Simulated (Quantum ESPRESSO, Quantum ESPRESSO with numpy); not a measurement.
# GaN under biaxial strain, [001] free, part 2 of 2

How do the gap, the valleys and the masses of GaN change in a film strained to its substrate, grown along [001]? The cell was relaxed beforehand at this level; its volume lies 4.0 % over that of the starting entry.

Quantum ESPRESSO 7.5; DFT PBE, scalar-relativistic, plane waves, PseudoDojo norm-conserving pseudopotentials, table sr-pbe-0.4.1-standard.

So far, gap (eV): step 4 (band edges, strain +0 %) 1.74; step 8 (strain 0.005) 1.71; step 10 (strain -0.01) 1.79; step 12 (strain 0.01) 1.64; step 14 (strain -0.015) 1.81.

The database entry behind the starting cell differs from later determinations by our own check (about 0.3 % short, ideal inner coordinate), so it need not match the best structure at ambient conditions.

**15. Cell, strain +1.5 %**

The cell differs from the one that the last finished run ended in (a 3.171 → 3.267 Å, b 3.171 → 3.267 Å, c 5.281 → 5.209 Å).

Input file relax.in:

```
&control
   calculation = 'relax'
   prefix = 'x'
   outdir = './tmp'
   pseudo_dir = './pseudo'
   tprnfor = .true.
   tstress = .true.
   forc_conv_thr = 1.5d-04
   etot_conv_thr = 1.0d-06
   nstep = 40
/
&system
   ibrav = 0
   nat = 4
   ntyp = 2
   ecutwfc = 84.0
   occupations = 'smearing'
   smearing = 'gaussian'
   degauss = 0.001
/
&electrons
   conv_thr = 1.0d-10
   mixing_beta = 0.7
   electron_maxstep = 100
/
&ions
/
ATOMIC_SPECIES
 Ga     69.7230  Ga.upf
 N      14.0070  N.upf
CELL_PARAMETERS angstrom
     3.267478449    0.000000000    0.000000000
    -1.633739225    2.829719343    0.000000000
     0.000000000    0.000000000    5.208514094
ATOMIC_POSITIONS crystal
 Ga     0.333333333   0.666666667  -0.000867143
 Ga     0.666666667   0.333333333   0.499132857
 N      0.333333333   0.666666667   0.375867143
 N      0.666666667   0.333333333   0.875867143
K_POINTS automatic
 9 9 4 0 0 0
```

Command:

```
OMP_NUM_THREADS=1 mpirun -n 4 pw.x -nk 4 -in relax.in > relax.out
```

It took 51 s on 4 MPI ranks of Arm Neoverse V1, shared host; peak memory 0.18 GiB.

With a free strain of -0.67 %, built into this cell, the stress on the free axis is gone.

**16. Band edges, strain +1.5 %**

Input file bands.in:

```
&control
  verbosity = 'high'
   calculation = 'bands'
   prefix = 'x'
   outdir = './tmp'
   pseudo_dir = './pseudo'
/
&system
  nbnd = 28
   ibrav = 0
   nat = 4
   ntyp = 2
   ecutwfc = 84.0
   occupations = 'smearing'
   smearing = 'gaussian'
   degauss = 0.001
/
&electrons
  diago_full_acc = .true.
  diago_thr_init = 1.0d-9
   conv_thr = 1.0d-10
   mixing_beta = 0.7
   electron_maxstep = 100
/
ATOMIC_SPECIES
 Ga     69.7230  Ga.upf
 N      14.0070  N.upf
CELL_PARAMETERS angstrom
     3.267478449    0.000000000    0.000000000
    -1.633739225    2.829719343    0.000000000
     0.000000000    0.000000000    5.208514094
ATOMIC_POSITIONS crystal
 Ga     0.333333333   0.666666667  -0.002494413
 Ga     0.666666667   0.333333333   0.497505587
 N      0.333333333   0.666666667   0.377494413
 N      0.666666667   0.333333333   0.877494413
K_POINTS crystal
 106
   0.000000000  0.000000000  0.000000000 1
   0.004160283 -0.002080141  0.000000000 1
   0.000000000  0.003602911  0.000000000 1
   0.000000000  0.000000000  0.006631686 1
   0.002941764  0.001076760  0.000000000 1
   0.002941764 -0.004018525  0.000000000 1
   0.002941764 -0.001470882  0.004689310 1
   0.002941764 -0.001470882 -0.004689310 1
      [... 98 more points cut here ...]
```

Command:

```
OMP_NUM_THREADS=1 mpirun -n 4 pw.x -nk 4 -in bands.in > bands.out
```

The job ended after 29 s (4 MPI ranks; peak memory 0.18 GiB).

Principal masses from central differences at 0.008 and 0.03 1/Å; none where several bands meet, where no mass tensor could be fitted or where the gap at the point is too small for a parabola; 0.04 and 0.08 1/Å away from Γ, extrapolated to zero step, since the plane-wave count jumps with k; none for the valence maximum, since another band lies close below it and the curvature changes within a few kT or between the two step lengths. Band extrema:

```tsv
band	point	k1	k2	k3	valleys in the zone	degeneracy	E - E_VBM (eV)	direct gap there (eV)	m1 (m_e)	m2 (m_e)	m3 (m_e)	DOS mass of one valley (m_e)	conductivity mass (m_e)	non-parabolicity (1/eV)
conduction	Γ	0	0	0	1	1	1.569	1.569	0.139	0.149	0.149	0.146	0.146	-
valence	Γ	0	0	0	1	1	0	1.569	-	-	-	-	-	-
```

The gap is 1.569 eV, -174 meV against the first member of the series.

**17. Cell, strain -2 %**

The cell differs from the one that the last finished run ended in (a 3.267 → 3.155 Å, b 3.267 → 3.155 Å, c 5.209 → 5.293 Å).

Changes to relax.in since step 15:

```diff
@@ -31,5 +31,5 @@
 CELL_PARAMETERS angstrom
-     3.267478449    0.000000000    0.000000000
-    -1.633739225    2.829719343    0.000000000
-     0.000000000    0.000000000    5.208514094
+     3.154806778    0.000000000    0.000000000
+    -1.577403389    2.732142814    0.000000000
+     0.000000000    0.000000000    5.292830772
 ATOMIC_POSITIONS crystal
```

Command:

```
OMP_NUM_THREADS=1 mpirun -n 4 pw.x -nk 4 -in relax.in > relax.out
```

The job ended after 52 s (4 MPI ranks; peak memory 0.18 GiB; 3.5 min of CPU time).

With a free strain of +0.94 %, built into this cell, the stress on the free axis is gone.

**18. Band edges, strain -2 %**

Input file bands.in:

```
&control
  verbosity = 'high'
   calculation = 'bands'
   prefix = 'x'
   outdir = './tmp'
   pseudo_dir = './pseudo'
/
&system
  nbnd = 28
   ibrav = 0
   nat = 4
   ntyp = 2
   ecutwfc = 84.0
   occupations = 'smearing'
   smearing = 'gaussian'
   degauss = 0.001
/
&electrons
  diago_full_acc = .true.
  diago_thr_init = 1.0d-9
   conv_thr = 1.0d-10
   mixing_beta = 0.7
   electron_maxstep = 100
/
ATOMIC_SPECIES
 Ga     69.7230  Ga.upf
 N      14.0070  N.upf
CELL_PARAMETERS angstrom
     3.154806778    0.000000000    0.000000000
    -1.577403389    2.732142814    0.000000000
     0.000000000    0.000000000    5.292830772
ATOMIC_POSITIONS crystal
 Ga     0.333333333   0.666666667   0.001575046
 Ga     0.666666667   0.333333333   0.501575046
 N      0.333333333   0.666666667   0.373424954
 N      0.666666667   0.333333333   0.873424954
K_POINTS crystal
 106
   0.000000000  0.000000000  0.000000000 1
   0.004016825 -0.002008412  0.000000000 1
   0.000000000  0.003478672  0.000000000 1
   0.000000000  0.000000000  0.006739041 1
   0.002840324  0.001039631  0.000000000 1
   0.002840324 -0.003879955  0.000000000 1
   0.002840324 -0.001420162  0.004765222 1
   0.002840324 -0.001420162 -0.004765222 1
      [... 98 more points cut here ...]
```

Command:

```
OMP_NUM_THREADS=1 mpirun -n 4 pw.x -nk 4 -in bands.in > bands.out
```

The job ended after 26 s (4 MPI ranks; peak memory 0.18 GiB).

Principal masses from central differences at 0.008 and 0.03 1/Å; none where several bands meet, where no mass tensor could be fitted or where the gap at the point is too small for a parabola; 0.04 and 0.08 1/Å away from Γ, extrapolated to zero step, since the plane-wave count jumps with k. Band extrema:

```tsv
band	point	k1	k2	k3	valleys in the zone	degeneracy	E - E_VBM (eV)	direct gap there (eV)	m1 (m_e)	m2 (m_e)	m3 (m_e)	DOS mass of one valley (m_e)	conductivity mass (m_e)	non-parabolicity (1/eV)
conduction	Γ	0	0	0	1	1	1.823	1.823	0.15	0.178	0.178	0.168	0.168	-
valence	Γ	0	0	0	1	2	0	1.823	-	-	-	-	-	-
```

The gap is 1.823 eV, +80 meV against the first member of the series.

**19. Cell, strain +2 %**

The cell differs from the one that the last finished run ended in (a 3.155 → 3.284 Å, b 3.155 → 3.284 Å, c 5.293 → 5.197 Å).

Changes to relax.in since step 17:

```diff
@@ -31,5 +31,5 @@
 CELL_PARAMETERS angstrom
-     3.154806778    0.000000000    0.000000000
-    -1.577403389    2.732142814    0.000000000
-     0.000000000    0.000000000    5.292830772
+     3.283574402    0.000000000    0.000000000
+    -1.641787201    2.843658847    0.000000000
+     0.000000000    0.000000000    5.196686881
 ATOMIC_POSITIONS crystal
```

Command:

```
OMP_NUM_THREADS=1 mpirun -n 4 pw.x -nk 4 -in relax.in > relax.out
```

The job ended after 55 s (4 MPI ranks; peak memory 0.18 GiB; 3.7 min of CPU time).

With a free strain of -0.90 %, built into this cell, the stress on the free axis is gone.

**20. Band edges, strain +2 %**

Input file bands.in:

```
&control
  verbosity = 'high'
   calculation = 'bands'
   prefix = 'x'
   outdir = './tmp'
   pseudo_dir = './pseudo'
/
&system
  nbnd = 28
   ibrav = 0
   nat = 4
   ntyp = 2
   ecutwfc = 84.0
   occupations = 'smearing'
   smearing = 'gaussian'
   degauss = 0.001
/
&electrons
  diago_full_acc = .true.
  diago_thr_init = 1.0d-9
   conv_thr = 1.0d-10
   mixing_beta = 0.7
   electron_maxstep = 100
/
ATOMIC_SPECIES
 Ga     69.7230  Ga.upf
 N      14.0070  N.upf
CELL_PARAMETERS angstrom
     3.283574402    0.000000000    0.000000000
    -1.641787201    2.843658847    0.000000000
     0.000000000    0.000000000    5.196686881
ATOMIC_POSITIONS crystal
 Ga     0.333333333   0.666666667  -0.003006245
 Ga     0.666666667   0.333333333   0.496993755
 N      0.333333333   0.666666667   0.378006245
 N      0.666666667   0.333333333   0.878006245
K_POINTS crystal
 106
   0.000000000  0.000000000  0.000000000 1
   0.004180777 -0.002090388  0.000000000 1
   0.000000000  0.003620659  0.000000000 1
   0.000000000  0.000000000  0.006616627 1
   0.002956256  0.001082065  0.000000000 1
   0.002956256 -0.004038320  0.000000000 1
   0.002956256 -0.001478128  0.004678662 1
   0.002956256 -0.001478128 -0.004678662 1
      [... 98 more points cut here ...]
```

Command:

```
OMP_NUM_THREADS=1 mpirun -n 4 pw.x -nk 4 -in bands.in > bands.out
```

Wall time 28 s (4 MPI ranks); peak memory 0.18 GiB.

Principal masses from central differences at 0.008 and 0.03 1/Å; none where several bands meet, where no mass tensor could be fitted or where the gap at the point is too small for a parabola; 0.04 and 0.08 1/Å away from Γ, extrapolated to zero step, since the plane-wave count jumps with k. Band extrema:

```tsv
band	point	k1	k2	k3	valleys in the zone	degeneracy	E - E_VBM (eV)	direct gap there (eV)	m1 (m_e)	m2 (m_e)	m3 (m_e)	DOS mass of one valley (m_e)	conductivity mass (m_e)	non-parabolicity (1/eV)
conduction	Γ	0	0	0	1	1	1.5	1.5	0.136	0.145	0.145	0.142	0.142	-
valence	Γ	0	0	0	1	1	0	1.5	0.126	2.34	2.34	0.884	0.34	-
```

The gap is 1.500 eV, -243 meV against the first member of the series.

**21. The series**

This step: DFT PBE, scalar-relativistic, plane waves, PseudoDojo norm-conserving pseudopotentials, table sr-pbe-0.4.1-standard (Quantum ESPRESSO with numpy post-processing).

In-plane strain imposed, axis 001 free. Series, by row:

```tsv
imposed strain	strain of the first free axis	strain of the second free axis	pressure (GPa)	volume (Å³/atom)	gap (eV)	VBM	CBM	electron conductivity mass (m_e)	hole conductivity mass (m_e)	next valence level below the top (eV)
-0.02	0.00935	-	5.76	11.4	1.823	Γ	Γ	0.168	1.43	-
-0.015	0.007	-	4.25	11.49	1.81	Γ	Γ	0.165	1.45	-
-0.01	0.00467	-	2.78	11.59	1.791	Γ	Γ	0.162	1.49	-
-0.005	0.00236	-	1.37	11.68	1.769	Γ	Γ	0.159	1.54	0.0783
0	6.00e-5	-	0.01	11.77	1.743	Γ	Γ	0.156	1.61	-
0.005	-0.00221	-	-1.3	11.86	1.708	Γ	Γ	0.153	-	0.0054
0.01	-0.00448	-	-2.55	11.95	1.639	Γ	Γ	0.149	-	0.0425
0.015	-0.00673	-	-3.75	12.04	1.569	Γ	Γ	0.146	-	0.0767
0.02	-0.00899	-	-4.89	12.13	1.5	Γ	Γ	0.142	0.34	0.1081
```

**22. Results**

| Property | Result |
| --- | --- |
| strain -2 % | gap 1.823 eV, electron conductivity mass 0.168 mₑ |
| strain -1.5 % | gap 1.810 eV, electron conductivity mass 0.165 mₑ |
| strain -1 % | gap 1.791 eV, electron conductivity mass 0.162 mₑ |
| strain -0.5 % | gap 1.769 eV, electron conductivity mass 0.159 mₑ |
| strain +0 % | gap 1.743 eV, electron conductivity mass 0.156 mₑ |
| strain +0.5 % | gap 1.708 eV, electron conductivity mass 0.153 mₑ |
| strain +1 % | gap 1.639 eV, electron conductivity mass 0.149 mₑ |
| strain +1.5 % | gap 1.569 eV, electron conductivity mass 0.146 mₑ |
| strain +2 % | gap 1.500 eV, electron conductivity mass 0.142 mₑ |

Under compression the gap changes by +40 meV for each per cent of compression (line through 5 points, worst residual 4 meV). Under tension the gap changes by -125 meV for each per cent of tension (line through 5 points, worst residual 14 meV). At small strain the free axis responds with -0.46 times the imposed strain, which is −2C13/C33 for this axis. The structure type is kept, and no dislocations or phase changes relieve the strain. Valleys keep the names that they have in the unstrained crystal. Masses in the series are curvatures where the edge is a single band and thermal averages where it is degenerate or crowded, so they are not all alike in kind. Semilocal functionals usually give gaps that are too small, and light masses that are too light along with them. Spin–orbit coupling is left out, which can shift and split bands of the heavier elements.

[Launcher and loader lines and one remark on files are left out of these logs.]

[Logs are printed without paths, hosts, clocks, repeated set-up lines and the standing remarks that a program may print on its own settings, such as how far it seeks lower states.]

[Hosts, paths, dates, database ids (printed as entryN), source tags and the programs' standing remarks are cut or masked in the printed files.]
